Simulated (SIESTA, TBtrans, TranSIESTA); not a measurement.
# Green-function transport: 2 layers of MgO(001) between Fe(100) leads, part 3 of 4

The experiment to be met: epitaxial Fe/MgO/Fe(001) junctions reach 405 % at room temperature with 1.50 nm of MgO and 914 % at 3 K with 2.18 nm (Exceeding 400% tunnel magnetoresistance at room temperature in epitaxial Fe/MgO/Fe(001) junctions (2021), arXiv 2011.08739). Aim: the magnetoresistance of 2 layers of MgO(001) between Fe(100) leads. The current runs along the third cell vector; the first and last atoms are layers of the leads.

SIESTA 5.4.2, TranSIESTA 5.4.2 and TBtrans 5.4.2; PBE, numerical atomic orbitals (SZP), PseudoDojo norm-conserving files converted to PSML; Green functions with half-infinite leads (the session's first sound run).

So far. Step 2 (One principal layer of the lead): SIESTA lists orbital radii in bohr. The longest on the lead's atoms, 6.58 bohr, is 3.48 Å, so two such orbitals overlap up to 6.96 Å; the nearest atoms of layers two apart are 10.11 Å apart. The projectors of the pseudopotentials let the Hamiltonian reach a little farther than the overlap. Step 3 (The junction at zero bias, case parallel): The open region is not held to a fixed charge; it ends 6.0e-4 electron over neutrality, which is small.

## (4) Transmission at zero bias, case parallel

This step: PBE, numerical atomic orbitals (SZP), PseudoDojo norm-conserving files converted to PSML; open system by non-equilibrium Green functions (TBtrans 5.4.2).

T(E) comes from the Green function of the saved Hamiltonian with both leads attached, energy by energy.

Contents of TBT.fdf:

```
TS.Voltage 0 eV
%block TBT.k
  18 0 0 0.0
  0 18 0 0.0
  0 0 1 0.0
%endblock TBT.k
%block TBT.Contour.line
  from -1.02 eV to 1.02 eV
  delta 0.04 eV
  method mid-rule
%endblock TBT.Contour.line
TBT.T.Bulk true
TBT.DOS.Gf true
TBT.T.Eig 0
TBT.Elecs.Eta 0.0001 eV
%include DEV.fdf
```

The run is started by

```
> OMP_NUM_THREADS=1 mpirun -n 4 tbtrans TBT.fdf > parallel.tbt0.out
```

What it wrote:

```text
[set-up: chosen lines alone; mixer, timer, moment and ruler lines and repeats of a warning are left out throughout]
                           *  WELCOME TO TBtrans  *
reinit: Reading from file TBT.fdf
reinit: System Label: DEV
tbt: Number of transport k-points = 164
tbt: Electronic temperature (reference)             =  300.0000 K
tbt: No applied bias
tbt:           >> Electrodes <<
tbt: >> Left
tbt:   Chemical shift                               =    0.000000 eV
tbt:   Electronic temperature                       =  300.000000 K
tbt:   Electrode self-energy imaginary Eta          =  0.1000E-03 eV
tbt: >> Right
tbt:   Chemical shift                               =    0.000000 eV
tbt:   Electronic temperature                       =  300.000000 K
tbt:   Electrode self-energy imaginary Eta          =  0.1000E-03 eV
ts:              >> TBtrans contour <<
 Left principal cell is perfect!
 Right principal cell is perfect!
Region (8): [A]-device
  [ 7 -- 14 ]
  [ 1 -- 6 ]
  [ 15 -- 20 ]
  [ 10 -- 14 ]
Region (2): [TRI] device region
tbt: [memory] sum of electrode and sparse: 6.042 MB
tbt: Estimated file size of DEV.TBT_UP.nc: 7.827 MB
[...]
Currents (ensure entire Fermi function window):
Left -> Right, V [V] / I [A]:  0.00000     V /  0.00000     A
Left -> Right, V [V] / P [W]:  0.00000     V /  0.00000     W
[...]
tbt: Estimated file size of DEV.TBT_DN.nc: 7.827 MB
[...]
Currents (ensure entire Fermi function window):
Left -> Right, V [V] / I [A]:  0.00000     V /  0.00000     A
Left -> Right, V [V] / P [W]:  0.00000     V /  0.00000     W
```

The job ended after 3.5 min (4 MPI ranks of Arm Neoverse V1, shared host; peak memory 0.26 GiB).

This step gave:

| Property | Result |
| --- | --- |
| transmission of spin up | 0.06535 |
| transmission of spin down | 0.1020 |
| open channels, spin up | 2.047 |
| open channels, spin down | 0.6721 |
| conductance | 0.06753 G₀ |
| conductance per area | 6.53e13 S/m² |

Each spin. Table of transmission by energy, zero at the Fermi level:

```
energy (eV)      up     down
     -1.000  0.0543   0.0261
     -0.920  0.0537   0.0302
     -0.880  0.0617   0.0298
     -0.800  0.0578   0.0314
     -0.720  0.0581   0.0344
     -0.640  0.0652   0.0363
     -0.600  0.0598   0.0358
     -0.520  0.0603   0.0258
     -0.440  0.0622   0.0143
     -0.360  0.0669   0.0102
     -0.320  0.0632   0.0101
     -0.240  0.0635   0.0109
     -0.160  0.0641   0.0193
     -0.120  0.0642   0.0323
     -0.040  0.0650   0.0531
      0.000  0.0653    0.102
      0.040  0.0656   0.0770
      0.120  0.0662   6.3e-4
      0.160  0.0666   7.9e-4
      0.240  0.0675  0.00124
      0.320  0.0688  0.00106
      0.360  0.0692  0.00130
      0.440  0.0701  0.00116
      0.520  0.0709   9.9e-4
      0.600  0.0716  0.00144
      0.640  0.0719   9.8e-4
      0.720  0.0730  0.00112
      0.800  0.0732  0.00260
      0.880  0.0744  0.00299
      0.920  0.0751  0.00354
      1.000  0.0755  0.00676
```

At the mean Fermi level; k in fractions of b1, b2. Transmission by k, spin up, the first 40 of 164 rows:

| k1 | k2 | weight | t |
| --- | --- | --- | --- |
| -0.4444 | 0 | 0.006173 | 0.03866 |
| -0.3889 | 0 | 0.006173 | 0.01934 |
| -0.3333 | 0 | 0.006173 | 0.00143 |
| -0.2778 | 0 | 0.006173 | 0.01115 |
| -0.2222 | 0 | 0.006173 | 0.08608 |
| -0.1667 | 0 | 0.006173 | 0.2703 |
| -0.1111 | 0 | 0.006173 | 0.556 |
| -0.05556 | 0 | 0.006173 | 0.7959 |
| 0 | 0 | 0.003086 | 0.8728 |
| 0.5 | 0 | 0.003086 | 0.001835 |
| -0.4444 | 0.05556 | 0.006173 | 0.02968 |
| -0.3889 | 0.05556 | 0.006173 | 0.01822 |
| -0.3333 | 0.05556 | 0.006173 | 0.002318 |
| -0.2778 | 0.05556 | 0.006173 | 0.009936 |
| -0.2222 | 0.05556 | 0.006173 | 0.07438 |
| -0.1667 | 0.05556 | 0.006173 | 0.2295 |
| -0.1111 | 0.05556 | 0.006173 | 0.4812 |
| -0.05556 | 0.05556 | 0.006173 | 0.7127 |
| 0 | 0.05556 | 0.006173 | 0.7959 |
| 0.05556 | 0.05556 | 0.006173 | 0.7127 |
| 0.1111 | 0.05556 | 0.006173 | 0.4812 |
| 0.1667 | 0.05556 | 0.006173 | 0.2295 |
| 0.2222 | 0.05556 | 0.006173 | 0.07438 |
| 0.2778 | 0.05556 | 0.006173 | 0.009936 |
| 0.3333 | 0.05556 | 0.006173 | 0.002318 |
| 0.3889 | 0.05556 | 0.006173 | 0.01822 |
| 0.4444 | 0.05556 | 0.006173 | 0.02968 |
| 0.5 | 0.05556 | 0.006173 | 4.10e-9 |
| -0.4444 | 0.1111 | 0.006173 | 0.0108 |
| -0.3889 | 0.1111 | 0.006173 | 0.0104 |
| -0.3333 | 0.1111 | 0.006173 | 0.003022 |
| -0.2778 | 0.1111 | 0.006173 | 0.009818 |
| -0.2222 | 0.1111 | 0.006173 | 0.04535 |
| -0.1667 | 0.1111 | 0.006173 | 0.139 |
| -0.1111 | 0.1111 | 0.006173 | 0.3029 |
| -0.05556 | 0.1111 | 0.006173 | 0.4812 |
| 0 | 0.1111 | 0.006173 | 0.556 |
| 0.05556 | 0.1111 | 0.006173 | 0.4812 |
| 0.1111 | 0.1111 | 0.006173 | 0.3029 |
| 0.1667 | 0.1111 | 0.006173 | 0.139 |

Mulliken DOS an atom, spin up over height of the atomic layer and energy from the Fermi level.

Ten even steps from '_' (0.02 states/eV) to '@' (1.48 states/eV), each cell a mean:
```
____________
____________
..________..
..________..
..________..
..________..
..________..
..________..
..________..
..________..
::________::
::________::
--..____..--
--..____..--
==..____..==
==..____..==
++..____..++
++::____::++
++::____::++
**::____::**
##::____::##
@@++____++@@
```
Columns: height of the atomic layer (Å) from 9.20 to 18.4 (not evenly spaced); rows upwards: energy from the Fermi level (eV) from -1 to 1.

At the mean Fermi level; k in fractions of b1, b2. Transmission by k, spin down, the first 40 of 164 rows:

```
      k1       k2    weight         t
 -0.4444        0  0.006173   3.21e-7
 -0.3889        0  0.006173   2.13e-6
 -0.3333        0  0.006173   1.50e-5
 -0.2778        0  0.006173   1.77e-4
 -0.2222        0  0.006173   3.01e-4
 -0.1667        0  0.006173   4.46e-4
 -0.1111        0  0.006173   7.05e-4
-0.05556        0  0.006173  0.001124
       0        0  0.003086  0.002788
     0.5        0  0.003086  0.003035
 -0.4444  0.05556  0.006173    0.1655
 -0.3889  0.05556  0.006173    0.1004
 -0.3333  0.05556  0.006173    0.1301
 -0.2778  0.05556  0.006173     0.269
 -0.2222  0.05556  0.006173    0.9618
 -0.1667  0.05556  0.006173  0.002784
 -0.1111  0.05556  0.006173   9.57e-4
-0.05556  0.05556  0.006173  0.001265
       0  0.05556  0.006173  0.001124
 0.05556  0.05556  0.006173  0.001265
  0.1111  0.05556  0.006173   9.57e-4
  0.1667  0.05556  0.006173  0.002784
  0.2222  0.05556  0.006173    0.9618
  0.2778  0.05556  0.006173     0.269
  0.3333  0.05556  0.006173    0.1301
  0.3889  0.05556  0.006173    0.1004
  0.4444  0.05556  0.006173    0.1655
     0.5  0.05556  0.006173   2.44e-8
 -0.4444   0.1111  0.006173   1.67e-5
 -0.3889   0.1111  0.006173    0.9837
 -0.3333   0.1111  0.006173    0.5547
 -0.2778   0.1111  0.006173    0.9524
 -0.2222   0.1111  0.006173   4.64e-6
 -0.1667   0.1111  0.006173  0.002374
 -0.1111   0.1111  0.006173  0.001764
-0.05556   0.1111  0.006173   9.57e-4
       0   0.1111  0.006173   7.05e-4
 0.05556   0.1111  0.006173   9.57e-4
  0.1111   0.1111  0.006173  0.001764
  0.1667   0.1111  0.006173  0.002374
```

Mulliken DOS an atom, spin down over height of the atomic layer and energy from the Fermi level.

log10 of the mean of each cell in states/eV. Values, 12 rows by 6 columns:
```
-0.4 -0.3 -1.9 -1.9 -0.3 -0.4
-0.7 -0.3 -2.0 -2.0 -0.3 -0.7
-1.0 -0.5 -2.4 -2.4 -0.5 -1.0
-0.8  0.6 -1.5 -1.5  0.6 -0.8
-0.9 -0.2 -2.2 -2.2 -0.2 -0.9
-0.4  0.3 -1.4 -1.4  0.3 -0.4
-0.5 -0.1 -1.8 -1.8 -0.1 -0.5
-0.4 -0.4 -2.3 -2.3 -0.4 -0.4
-0.3 -0.3 -2.1 -2.1 -0.3 -0.3
-0.1 -0.2 -1.9 -1.9 -0.2 -0.1
-0.1 -0.2 -1.9 -1.9 -0.2 -0.1
 0.0 -0.2 -1.9 -1.9 -0.2  0.0
```
Columns: height of the atomic layer (Å) from 9.20 to 18.4 (not evenly spaced); rows upwards: energy from the Fermi level (eV) from -1 to 1.

Each spin. The open channels of the lead by energy, zero at the Fermi level:

```
energy (eV)    up   down
     -1.000  2.45   2.54
     -0.920  2.83   2.61
     -0.800  2.58   2.39
     -0.720  2.47   2.28
     -0.600  2.37   1.91
     -0.520  2.37   1.76
     -0.440  2.21   1.28
     -0.320  2.26  0.931
     -0.240  2.23  0.869
     -0.160  2.10  0.807
     -0.040  2.10  0.660
      0.000  2.05  0.672
      0.040  2.07  0.678
      0.160  1.90  0.691
      0.240  1.58  0.777
      0.320  1.29  0.777
      0.440  1.14  0.845
      0.520  1.10  0.974
      0.600  1.11   1.02
      0.720  1.12   1.18
      0.800  1.14   1.43
      0.920  1.17   1.82
      1.000  1.19   2.01
```

Each spin; device region. The density of states by energy, zero at the Fermi level; read off at these points; values in states/eV:

```
energy (eV)     up   down
     -1.000   5.73   3.27
     -0.920   3.09   3.43
     -0.880   3.35   3.15
     -0.800   2.83   3.01
     -0.720   2.57   3.03
     -0.600   2.24   2.68
     -0.520   2.16   2.53
     -0.440   2.05   1.98
     -0.320   1.85   1.58
     -0.240   1.65   1.57
     -0.160   1.47   1.66
     -0.040   1.29   2.34
      0.000   1.23   6.45
      0.040   1.13   12.2
      0.160  0.929   1.44
      0.240  0.784   3.38
      0.320  0.776  0.818
      0.440  0.688  0.834
      0.520  0.692  0.835
      0.600  0.722  0.963
      0.720  0.716  0.956
      0.800  0.719   1.25
      0.920  0.674   1.79
      1.000  0.665   2.19
```

The conductance is 0.0675 G0. That is a thermal mean; T at the Fermi level itself gives 0.0837 G0, and T(E) is not smooth near it. By hand: With G0 = 2e²/h = 77.48 µS, G = 0.0675 × 77.48 µS = 5.23 µS, a resistance of 191 kΩ a cell. Per area that is a resistance of 0.0153 Ω µm².

## (5) The second electrode, moments turned, case antiparallel

This step: PBE, numerical atomic orbitals (SZP), PseudoDojo norm-conserving files converted to PSML; periodic bulk run (SIESTA 5.4.2).

System of this step: principal layer of the right lead, moments turned. The cell holds 6 atoms: 6 Fe. Cell: a = 2.830 Å, b = 2.830 Å, c = 8.490 Å, α = 90.0°, β = 90.0°, γ = 90.0°. The structure's axis is c.

With opposed moments the two leads differ, so the upper one needs an electrode run of its own, started with the moments turned.

Contents of ELECR.fdf:

```
SystemLabel ELECR
NumberOfAtoms 6
NumberOfSpecies 3
%block ChemicalSpeciesLabel
  1 26 Fe
  2 8 O
  3 12 Mg
%endblock ChemicalSpeciesLabel
LatticeConstant 1.0 Ang
%block LatticeVectors
  2.830000 0.000000 0.000000
  0.000000 2.830000 0.000000
  0.000000 0.000000 8.490000
%endblock LatticeVectors
AtomicCoordinatesFormat Ang
%block AtomicCoordinatesAndAtomicSpecies
  0.000000 0.000000 0.707500 1
  1.415000 1.415000 2.122500 1
  0.000000 0.000000 3.537500 1
  1.415000 1.415000 4.952500 1
  0.000000 0.000000 6.367500 1
  1.415000 1.415000 7.782500 1
%endblock AtomicCoordinatesAndAtomicSpecies
%block DM.InitSpin
  1 -2.50
  2 -2.50
  3 -2.50
  4 -2.50
  5 -2.50
  6 -2.50
%endblock DM.InitSpin
XC.Functional GGA
XC.Authors PBE
PAO.BasisSize SZP
PAO.EnergyShift 0.01 Ry
PAO.SplitNorm 0.15
Mesh.Cutoff 300 Ry
ElectronicTemperature 300 K
Spin polarized
MaxSCFIterations 200
SCF.MustConverge true
SCF.DM.Tolerance 0.0001
SCF.H.Tolerance 0.001 eV
SCF.Mixer.Method Pulay
SCF.Mixer.Weight 0.05
SCF.Mixer.History 10
WriteMullikenPop 1
%block kgrid.MonkhorstPack
  10 0 0 0.0
  0 10 0 0.0
  0 0 12 0.0
%endblock kgrid.MonkhorstPack
Diag.ParallelOverK true
TS.HS.Save true
TS.DE.Save true
```

The run is started by

```
> OMP_NUM_THREADS=1 mpirun -n 4 siesta ELECR.fdf > antiparallel.lead2.out
```

What it wrote:

```text
[set-up: chosen lines alone; mixer, timer, moment and ruler lines and repeats of a warning are left out throughout]
                           *  WELCOME TO SIESTA  *
reinit: Reading from file ELECR.fdf
reinit: System Label: ELECR
Semicore shell(s) with  8 electrons included in the valence for Fe
Semicore shell(s) with  8 electrons included in the valence for Mg
# WARNING: This information might be incomplete!
siesta: System type = bulk
initatomlists: Number of atoms, orbitals, and projectors:      6    78   108
redata: Spin configuration                          = collinear
redata: Mesh Cutoff                                 =   300.0000 Ry
redata: Max. number of SCF Iter                     =      200
Total number of electrons:    96.000000
siesta: k-grid: Number of k-points = 660
Attempting to read DM from file... Failed...
InitMesh: MESH = 30 x 30 x 90 = 81000
InitMesh: Mesh cutoff (required, used) =   300.000   310.579 Ry
[...]
iscf     Eharris(eV)        E_KS(eV)     FreeEng(eV)     dDmax    Ef(eV) dHmax(eV)
   scf:    1   -20419.090924   -20449.811251   -20449.823120  0.896636 -2.152376  6.772622
   scf:    2   -20451.669290   -20450.753535   -20450.765372  0.015011 -2.371449  6.086415
   scf:    3   -20456.165878   -20454.709332   -20454.722954  0.114936 -4.292566  0.349335
   scf:    4   -20454.660413   -20454.685937   -20454.699814  0.002673 -4.338541  0.462130
   scf:    5   -20454.861931   -20454.778196   -20454.790632  0.020664 -4.174720  0.087600
   scf:    6   -20454.766996   -20454.773615   -20454.786085  0.004013 -4.122147  0.178266
   scf:    7   -20454.784018   -20454.779689   -20454.792180  0.005648 -4.169346  0.019941
   scf:    8   -20454.779708   -20454.779745   -20454.792201  0.000664 -4.159598  0.032941
   scf:    9   -20454.780692   -20454.780166   -20454.792570  0.001902 -4.159642  0.013334
   scf:   10   -20454.780093   -20454.780135   -20454.792527  0.000218 -4.156030  0.023987
   scf:   11   -20454.780173   -20454.780168   -20454.792576  0.000295 -4.161417  0.007571
   scf:   12   -20454.780281   -20454.780212   -20454.792615  0.001040 -4.159159  0.005643
   scf:   13   -20454.780208   -20454.780211   -20454.792619  0.000081 -4.160729  0.000404
SCF Convergence by DM+H criterion
max |DM_out - DM_in|         :     0.0000807984
max |H_out - H_in|      (eV) :     0.0004036741
SCF cycle converged after 13 iterations
[...]
siesta: E_KS(eV) =           -20454.7802
[...]
Max    0.000000    constrained
[...]
siesta: Final energy (eV):
siesta:  Band Struct. =   -3445.798963
siesta:       Kinetic =    9469.962287
siesta:       Hartree =    5050.785949
siesta:         Edftu =       0.000000
siesta:       Eso     =       0.000000
siesta:    Ext. field =       0.000000
siesta:         Exch. =   -2753.308846
siesta:         Corr. =    -157.732178
siesta:     Bulk bias =       0.000000
siesta:   Exch.-corr. =   -2911.041024
siesta:  Ion-electron =  -20092.945473
siesta:       Ion-ion =  -11971.541950
siesta:       Ekinion =       0.000000
siesta: D3 dispersion =       0.000000
siesta:         Total =  -20454.780211
siesta:         Fermi =      -4.160729
[...]
WARNING: BASIS_ENTHALPY and BASIS_HARRIS_ENTHALPY files are deprecated. They will be removed in future releases.
[...]
Mulliken Atomic Populations:
Atom #   charge [q] valence [e]      Sz [e]  Species
     1     0.000000   16.000000   -2.143884  Fe
     2     0.000000   16.000000   -2.143884  Fe
     3     0.000000   16.000000   -2.143884  Fe
     4    -0.000000   16.000000   -2.143884  Fe
     5    -0.000000   16.000000   -2.143884  Fe
     6    -0.000000   16.000000   -2.143884  Fe
-------------------------------------------
 Total    -0.000000              -12.863305
[...]
Job completed
Job completed
```

Wall time 34 s (4 MPI ranks); peak memory 0.73 GiB.

Numbers from this step:

```yaml
orbitals: 78
```

Mulliken moment by atom:

```
atom  Mulliken moment (μB)
 Fe1                 -2.14
 Fe2                 -2.14
 Fe3                 -2.14
 Fe4                 -2.14
 Fe5                 -2.14
 Fe6                 -2.14
```

[end of part 3 of 4]

[Logs are printed without paths, hosts, clocks, repeated set-up lines and the standing remarks that a program may print on its own settings, such as how far it seeks lower states.]

[Hosts, paths, dates, database ids (printed as entryN), source tags and the programs' standing remarks are cut or masked in the printed files.]

[The hand estimate by Mott's formula is printed only where it lies within 25 % of the full integral.]
